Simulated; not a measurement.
# Direct or indirect: CaSe (Fm-3m)

```cif
data_structure
_symmetry_space_group_name_H-M 'Fm-3m'
_symmetry_Int_Tables_number 225
_cell_length_a 5.9120
_cell_length_b 5.9120
_cell_length_c 5.9120
_cell_angle_alpha 90.000
_cell_angle_beta 90.000
_cell_angle_gamma 90.000
_cell_volume 206.63
loop_
_atom_site_label
_atom_site_type_symbol
_atom_site_symmetry_multiplicity
_atom_site_Wyckoff_symbol
_atom_site_fract_x
_atom_site_fract_y
_atom_site_fract_z
_atom_site_occupancy
Se1 Se 4 b 0.50000 0.00000 0.00000 1
Ca1 Ca 4 a 0.00000 0.00000 0.00000 1
```

Method: PBE, independent particles, without spin-orbit coupling, line width 0.1 eV (Gaussian). The band structure gives a fundamental gap of 2.03 eV. The spectrum of vertical transitions near the edge:

```
E (eV)  Im ε, E ∥ xyz
  1.56           0.00
  1.68           0.00
  1.80           0.00
  1.92           0.00
  2.04           0.00
  2.16           0.00
  2.28           0.00
  2.40           0.00
  2.52           0.00
  2.64           0.00
  2.76           0.00
  2.88           0.15
  3.00           1.14
  3.12           2.47
  3.24           3.32
  3.36           4.04
  3.48           4.85
  3.60           5.78
  3.72           6.88
  3.84           7.30
  3.96           7.29
  4.08           7.25
  4.20           7.26
```

Q: Is the gap direct or indirect, and about where do vertical transitions set in?

A: Indirect, by the band path, whose least direct gap is 2.96 eV. The curves fit this: they stay near zero above 2.03 eV and rise only from about 3.0 eV, though a forbidden direct transition would look alike. Lines are broadened by 0.1 eV, which spreads the edge, and phonons, which would give weak absorption from the fundamental gap up, are left out.

What the underlying runs cost (PBE, CaSe, 2 atoms, k-mesh 7×7×7, cutoff 420 eV), all on 4 threads of Arm Neoverse V1, shared host:

| run | dense mesh | wall time |
| --- | --- | --- |
| SCF and bands | – | 0.86 s |
| SCF and optical response | 10×10×10 | 7.1 s |

[Logs are printed without paths, hosts, clocks, repeated set-up lines and the standing remarks that a program may print on its own settings, such as how far it seeks lower states.]
